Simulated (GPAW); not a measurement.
# Collinear magnetic orders of EuCd2Sb2 with GPAW, part 2 of 2

Does EuCd2Sb2 prefer parallel or opposed moments, or none?

GPAW 26.7.0; PBE with U = 6 eV on Eu f; plane waves with GPAW's PAW setups, scalar-relativistic.

So far. Step 2 (Order 1, typed as ferro +): After 12 cycles the largest moment stands at 6.80 μB.

**3. Run 2 (antiferro q=(0,1/2,0) +-)**

An opposed order shows whether the pairs that it reverses prefer unlike signs.

This order needs a doubled cell of 10 atoms. Its mesh is chosen so that both cells sample the same points.

Input file order2.py:

```python
import json
import numpy as np
from ase import Atoms
from ase.parallel import paropen, parprint
from gpaw import GPAW

atoms = Atoms(['Eu', 'Eu', 'Cd', 'Cd', 'Cd', 'Cd', 'Sb', 'Sb', 'Sb', 'Sb'],
    cell=[[4.74392158, 0.0, 0.0],
         [-4.74392158, 8.21671321, 0.0],
         [0.0, 0.0, 7.70451817]],
    scaled_positions=[[0.0, 0.0, 0.0],
         [0.0, 0.5, 0.0],
         [0.66666667, 0.16666666, 0.36530419],
         [0.66666667, 0.66666667, 0.36530419],
         [0.33333333, 0.33333334, 0.63469581],
         [0.33333333, 0.83333334, 0.63469581],
         [0.66666667, 0.16666666, 0.75441209],
         [0.66666667, 0.66666667, 0.75441209],
         [0.33333333, 0.33333334, 0.24558791],
         [0.33333333, 0.83333334, 0.24558791]],
    pbc=True,
    magmoms=[7.0, -7.0, 0.0, 0.0, 0.0, 0.0, 0.0, 0.0, 0.0, 0.0])
atoms.calc = GPAW(mode={'name': 'pw', 'ecut': 700},
    xc='PBE',
    kpts={'size': (8, 4, 4), 'gamma': True},
    occupations={'name': 'fermi-dirac', 'width': 0.05},
    convergence={'density': 1e-05, 'energy': 1e-05},
    maxiter=200,
    setups={'Eu': ':f,6.0'},
    symmetry={'tolerance': 1e-4},
    txt='order2.txt')
e = atoms.get_potential_energy(force_consistent=True)
res = {'free_energy': e, 'energy_sigma0': atoms.get_potential_energy(), 'fermi_energy': atoms.calc.get_fermi_level()}
res['moments'] = atoms.get_magnetic_moments().tolist()
res['total'] = atoms.get_magnetic_moment()
parprint('site moments (muB):', np.round(res['moments'], 3))
parprint(f"total moment: {res['total']:.3f} muB")
parprint(f'free energy: {e:.6f} eV')
atoms.calc.write('order2.gpw')
with paropen('results.json', 'w') as f:
    json.dump(res, f)
```

Started as:

```bash
OMP_NUM_THREADS=1 mpirun -n 4 gpaw python order2.py > order2.log
```

The log of the run:

```text
site moments (muB): [ 6.807e+00 -6.807e+00  2.000e-03 -2.000e-03 -2.000e-03  2.000e-03
 -2.000e-03  2.000e-03  2.000e-03 -2.000e-03]
total moment: -0.000 muB
free energy: -46.296631 eV

--- order2.txt ---
Input parameters:
  mode=PW(ecut=700),
  convergence={'density': 1e-05, 'energy': 1e-05},
  kpts=MonkhorstPack(size=(8, 4, 4), gamma=True),
  maxiter=200,
  occupations=Occupations(name='fermi-dirac', width=0.05),
  setups={'Eu': ':f,6.0'},
  symmetry=Symmetry(tolerance=0.0001),
  xc=XC(name='PBE')

Diagonalizing LCAO Hamiltonian
Converting LCAO to pw mode

            Cd  Sb

                   Sb
               Cdd
            Sb

               Sb  Cd

          Eu

             Eu

Atoms  # Å, Bohr magnetons
|   | symbol |         x |        y |        z |    initial magnetic moments |
|---|--------|-----------|----------|----------|-----------------------------|
| 0 |     Eu |  0.000000 | 0.000000 | 0.000000 | ( 0.0000,  0.0000,  7.0000) |
| 1 |     Eu | -2.371961 | 4.108357 | 0.000000 | ( 0.0000,  0.0000, -7.0000) |
| 2 |     Cd |  2.371961 | 1.369452 | 2.814493 | ( 0.0000,  0.0000,  0.0000) |
| 3 |     Cd |  0.000000 | 5.477809 | 2.814493 | ( 0.0000,  0.0000,  0.0000) |
| 4 |     Cd | -0.000000 | 2.738904 | 4.890025 | ( 0.0000,  0.0000,  0.0000) |
| 5 |     Cd | -2.371961 | 6.847261 | 4.890025 | ( 0.0000,  0.0000,  0.0000) |
| 6 |     Sb |  2.371961 | 1.369452 | 5.812382 | ( 0.0000,  0.0000,  0.0000) |
| 7 |     Sb |  0.000000 | 5.477809 | 5.812382 | ( 0.0000,  0.0000,  0.0000) |
| 8 |     Sb | -0.000000 | 2.738904 | 1.892137 | ( 0.0000,  0.0000,  0.0000) |
| 9 |     Sb | -2.371961 | 6.847261 | 1.892137 | ( 0.0000,  0.0000,  0.0000) |

Unit cell  # Å
| periodic |         x |        y |        z |  lengths |     angles |
|----------|-----------|----------|----------|----------|------------|
|      yes |  4.743922 | 0.000000 | 0.000000 | 4.743922 |  90.000000 |
|      yes | -4.743922 | 8.216713 | 0.000000 | 9.487843 |  90.000000 |
|      yes |  0.000000 | 0.000000 | 7.704518 | 7.704518 | 120.000000 |

Number of symmetries: 2

BZ-sampling:
  Number of BZ points: 128
  Number of IBZ points: 68

  Monkhorst-Pack size: [8, 4, 4]
  Monkhorst-Pack shift: [0.0625, 0.125, 0.125]

Plane wave coefficients: 12688
Cutoff: 700.0 eV

Spin-components: 2 (collinear spins)
Bands:           90
Projectors:      64
Spin-degeneracy: 1
Datatype:        complex128

Parallelization:
  kpt:    4
  domain: 1
  band:   1

Density:
  Valence electrons: 142.0
  Components: 2
  Grid points: [30 60 48]
  Charge: 0.0  # |e|

Potential:
  Grid points: [30 60 48]

[... setups left out ...]
Reference energy: -1903980.329561  # eV

eigensolver:
  PPCG
  Converge bands: occupied
  niter=2

density mixing:
  MSR1-Mixer
  Pratt-step length: 0.05
  Maximum mixing coefficient: 0.75
  Old densities: 10
  SVD Regularization: 0.005
  Good broyden scale: 1.0
  Trust region scale: 1.0
  Backstep threshold: 4.0
  History deletion threshold: 6.0
  Fourier metric: weight=20.0, sigma=0.015

occupation numbers:
  Fermi-Dirac:
    width: 0.0500  # eV

poisson solver:
  ecut: 5600.0  # eV

xc functional:
  name: PBE with 2 nearest neighbor stencil

convergence criteria:
- Maximum integral of absolute [dens]ity change: 1e-05 electrons / valence electron
- Maximum [total energy] change in last 3 cyles: 1e-05 eV / valence electron
- Maximum integral of absolute [eigenst]ate change: 4e-08 eV^2 / valence electron
maximum number of iterations: 200

SCF iterations
|iter     |      energy | eigst |  dens |  magmom |
|---------|-------------|-------|-------|---------|
|iter:   1|       0s |  -47.952437 | +0.79 |       |  +0.0000|
|iter:   2|      75s |  -47.511096 | -0.49 | -1.32 |  +0.0000|
|iter:   3|     149s |  -46.299700 | -0.48 | -1.38 |  -0.0000|
|iter:   4|     229s |  -46.278972 | -1.19 | -1.76 |  -0.0000|
|iter:   5|     301s |  -46.292832 | -2.03 | -2.16 |  -0.0000|
|iter:   6|     373s |  -46.294449 | -2.55 | -2.84 |  -0.0000|
|iter:   7|     445s |  -46.294731 | -3.12 | -3.49 |  -0.0000|
|iter:   8|     517s |  -46.294810c| -3.57 | -3.81 |  -0.0000|
|iter:   9|     588s |  -46.294844c| -4.05 | -4.05 |  +0.0000|
|iter:  10|     659s |  -46.294853c| -4.42 | -4.56 |  -0.0000|
|iter:  11|     731s |  -46.294858c| -4.87 | -4.88 |  +0.0000|
|iter:  12|     812s |  -46.294860c| -5.21 | -5.10c|  -0.0000|
|iter:  13|     883s |  -46.294860c| -5.65 | -5.28c|  +0.0000|
|iter:  14|     955s |  -46.294861c| -5.99 | -5.66c|  -0.0000|
|iter:  15|    1027s |  -46.294861c| -6.44 | -6.02c|  +0.0000|
|iter:  16|    1099s |  -46.294861c| -6.77 | -6.08c|  -0.0000|
|iter:  17|    1158s |  -46.294861c| -7.25 | -6.42c|  +0.0000|
|iter:  18|    1212s |  -46.294861c| -7.61c| -6.55c|  -0.0000|

Converged in 18 steps
Energy contributions relative to reference atoms: (reference = -1903980.329561)

Energy contributions:
  Kinetic:         113.290808
  Coulomb:         -95.987850
  Zero:             -0.070458
  External:          0.000000
  Xc:              -63.525590
  Entropy:          -0.003541
  Spinorbit:         0.000000
  ----------------------------
  Free energy:     -46.296631
  Extrapolated:    -46.294861

dipole moment: (-25.980065, -44.998871, -84.387591)  # |e|*Ang

Total magnetic moment: (0.000000, 0.000000, -0.000000)

Local magnetic moments
|        x |        y |         z |
|----------|----------|-----------|
| 0.000000 | 0.000000 |  6.806674 |  # Eu   0
| 0.000000 | 0.000000 | -6.806674 |  # Eu   1
| 0.000000 | 0.000000 |  0.001773 |  # Cd   2
| 0.000000 | 0.000000 | -0.001773 |  # Cd   3
| 0.000000 | 0.000000 | -0.001773 |  # Cd   4
| 0.000000 | 0.000000 |  0.001773 |  # Cd   5
| 0.000000 | 0.000000 | -0.001813 |  # Sb   6
| 0.000000 | 0.000000 |  0.001813 |  # Sb   7
| 0.000000 | 0.000000 |  0.001813 |  # Sb   8
| 0.000000 | 0.000000 | -0.001813 |  # Sb   9

Fermi level: 6.400
Eigenvalues  # (at kpt = [0.000, 0.000, 0.000])
| band index |      eig [eV] | occ [0-1] |      eig [eV] | occ [0-1] |
|------------|---------------|-----------|---------------|-----------|
|          0 |       -33.996 |     1.000 |       -33.996 |     1.000 |
|        ... |               |           |               |           |
|         61 |         4.708 |     1.000 |         4.708 |     1.000 |
|         62 |         4.722 |     1.000 |         4.722 |     1.000 |
|         63 |         4.723 |     1.000 |         4.723 |     1.000 |
|         64 |         4.818 |     1.000 |         4.818 |     1.000 |
|         65 |         4.937 |     1.000 |         4.937 |     1.000 |
|         66 |         4.980 |     1.000 |         4.980 |     1.000 |
|         67 |         5.009 |     1.000 |         5.009 |     1.000 |
|         68 |         6.159 |     0.992 |         6.159 |     0.992 |
|         69 |         6.449 |     0.275 |         6.449 |     0.275 |
|         70 |         6.450 |     0.270 |         6.450 |     0.270 |
|         71 |         6.700 |     0.002 |         6.700 |     0.002 |
|         72 |         6.780 |     0.001 |         6.780 |     0.001 |
|         73 |         6.991 |     0.000 |         6.991 |     0.000 |
|         74 |         8.243 |     0.000 |         8.243 |     0.000 |
|         75 |         8.412 |     0.000 |         8.412 |     0.000 |
|         76 |         8.475 |     0.000 |         8.475 |     0.000 |
|        ... |               |           |               |           |
|         89 |        11.334 |     0.000 |        11.334 |     0.000 |

No gap
No difference between direct/indirect transitions
```

Wall time 22 min (4 MPI ranks of Intel Xeon Platinum 8259CL at 2.50GHz (Skylake/Cascade Lake), shared host); peak memory 4.6 GiB.

Spin moment in the augmentation sphere by atom:

| atom | spin moment in the augmentation sphere (μB) |
| --- | --- |
| Eu1 | 6.81 |
| Eu2 | -6.81 |
| Cd3 | 0.00 |
| Cd4 | 0.00 |
| Cd5 | 0.00 |
| Cd6 | 0.00 |
| Sb7 | 0.00 |
| Sb8 | 0.00 |
| Sb9 | 0.00 |
| Sb10 | 0.00 |

Read from the output:

* magnetization: 0 μB
* final state: antiferromagnetic

It lies level with the first start, and its largest moment is 6.81 μB against 6.80 μB.

**4. Order 3, typed as no spin polarisation**

A run without seeds gives the energy of the state without moments.

Input file nospin.py:

```python
import json
import numpy as np
from ase import Atoms
from ase.parallel import paropen, parprint
from gpaw import GPAW

atoms = Atoms(['Eu', 'Cd', 'Cd', 'Sb', 'Sb'],
    cell=[[4.74392158, 0.0, 0.0],
         [-2.37196079, 4.10835661, 0.0],
         [0.0, 0.0, 7.70451817]],
    scaled_positions=[[0.0, 0.0, 0.0],
         [0.66666667, 0.33333333, 0.36530419],
         [0.33333333, 0.66666667, 0.63469581],
         [0.66666667, 0.33333333, 0.75441209],
         [0.33333333, 0.66666667, 0.24558791]],
    pbc=True)
atoms.calc = GPAW(mode={'name': 'pw', 'ecut': 700},
    xc='PBE',
    kpts={'size': (8, 8, 4), 'gamma': True},
    occupations={'name': 'fermi-dirac', 'width': 0.05},
    convergence={'density': 1e-05, 'energy': 1e-05},
    maxiter=200,
    setups={'Eu': ':f,6.0'},
    symmetry={'tolerance': 1e-4},
    txt='nospin.txt')
e = atoms.get_potential_energy(force_consistent=True)
res = {'free_energy': e, 'energy_sigma0': atoms.get_potential_energy(), 'fermi_energy': atoms.calc.get_fermi_level()}
parprint(f'free energy: {e:.6f} eV')
atoms.calc.write('nospin.gpw')
with paropen('results.json', 'w') as f:
    json.dump(res, f)
```

Started as:

```bash
OMP_NUM_THREADS=1 mpirun -n 4 gpaw python nospin.py > nospin.log
```

The log of the run:

```text
AssertionError: {'density': np.True_, 'energy': np.True_, 'eigenstates': True}

--- nospin.txt ---
Input parameters:
  mode=PW(ecut=700),
  convergence={'density': 1e-05, 'energy': 1e-05},
  kpts=MonkhorstPack(size=(8, 8, 4), gamma=True),
  maxiter=200,
  occupations=Occupations(name='fermi-dirac', width=0.05),
  setups={'Eu': ':f,6.0'},
  symmetry=Symmetry(tolerance=0.0001),
  xc=XC(name='PBE')

Diagonalizing LCAO Hamiltonian
Converting LCAO to pw mode

              Sb
         Cd

         Sb   Cd

       Eu

Atoms  # Å, Bohr magnetons
[...]
|iter:   9|      39s |  -10.450608 | -2.15 | -1.71 |
|iter:  10|      44s |  -11.184978 | -2.58 | -1.94 |
[... 48 iterations left out ...]
|iter:  59|     285s |  -11.978421c| -6.17 | -5.14c|
|iter:  60|     290s |  -11.978426c| -7.32 | -5.25c|
|iter:  61|     296s |  -11.978434c| -6.08 | -5.06c|
|iter:  62|     301s |  -11.978778c| -6.10 | -4.82 |
|iter:  63|     306s |  -11.979321 | -6.51 | -5.34c|
|iter:  64|     310s |  -11.978532 | -6.64 | -5.67c|
|iter:  65|     315s |  -11.978143 | -6.48 | -5.93c|
|iter:  66|     320s |  -11.979652 | -6.77 | -5.57c|
|iter:  67|     325s |  -11.977875 | -6.82 | -5.69c|
|iter:  68|     330s |  -11.978424 | -7.29 | -6.08c|
```

Run time: 5.9 min. Hardware: 4 MPI ranks; peak memory 1.3 GiB.

The run ended with an error.

The program's message: “AssertionError: {'density': np.True_, 'energy': np.True_, 'eigenstates': True}”

**5. Energies of the orders**

These are free energies at a smearing of 0.05 eV, so its entropy term is in the differences. They are divided by the number of seeded atoms, so that cells of unlike size compare. Wavevectors q in the names are fractions of the reciprocal vectors of the first run's cell.

Orders:

```
                   start        final state  typed order kept  energy over the lowest (meV a seeded atom)  largest site moment (μB)  net moment (μB a primitive cell)  mesh matched  CPU time (s)
                 ferro +      ferromagnetic               yes                                      0.0345                     6.804                             6.993           yes         528.6
antiferro q=(0,1/2,0) +-  antiferromagnetic               yes                                           0                     6.807                                 0           yes          5315
```

**6. Summary of results**

```yaml
lowest_state_found: antiferromagnetic (typed antiferro q=(0,1/2,0) +-)
largest_site_moment: 6.81 μB
next_state: ferromagnetic, 0.0345 meV a seeded atom higher
```

What this shows: The lowest state found is antiferromagnetic, reached from the start antiferro q=(0,1/2,0) +-, with moments up to 6.81 μB. The two lowest states lie so close that the mesh, the functional or spin–orbit coupling could swap them. 1 start gave no converged result and is missing from the ranking; where cut off, the energy had nearly settled, +11169.0 meV a seeded atom from the lowest. Only 3 starts are shown; other collinear patterns, canted and longer-period orders are not. The f shell is half filled, so the spin-only picture is fair.

[Logs and program files are shortened in this print: banners, set-up blocks, solver, clock and traceback lines can be left out without a mark of their own.]

[Logs are printed without paths, hosts, clocks, repeated set-up lines and the standing remarks that a program may print on its own settings, such as how far it seeks lower states.]

[Hosts, paths, dates, database ids (printed as entryN), source tags and the programs' standing remarks are cut or masked in the printed files.]

[Where a cell is said to come from a database of computed structures, the database is the Materials Project.]
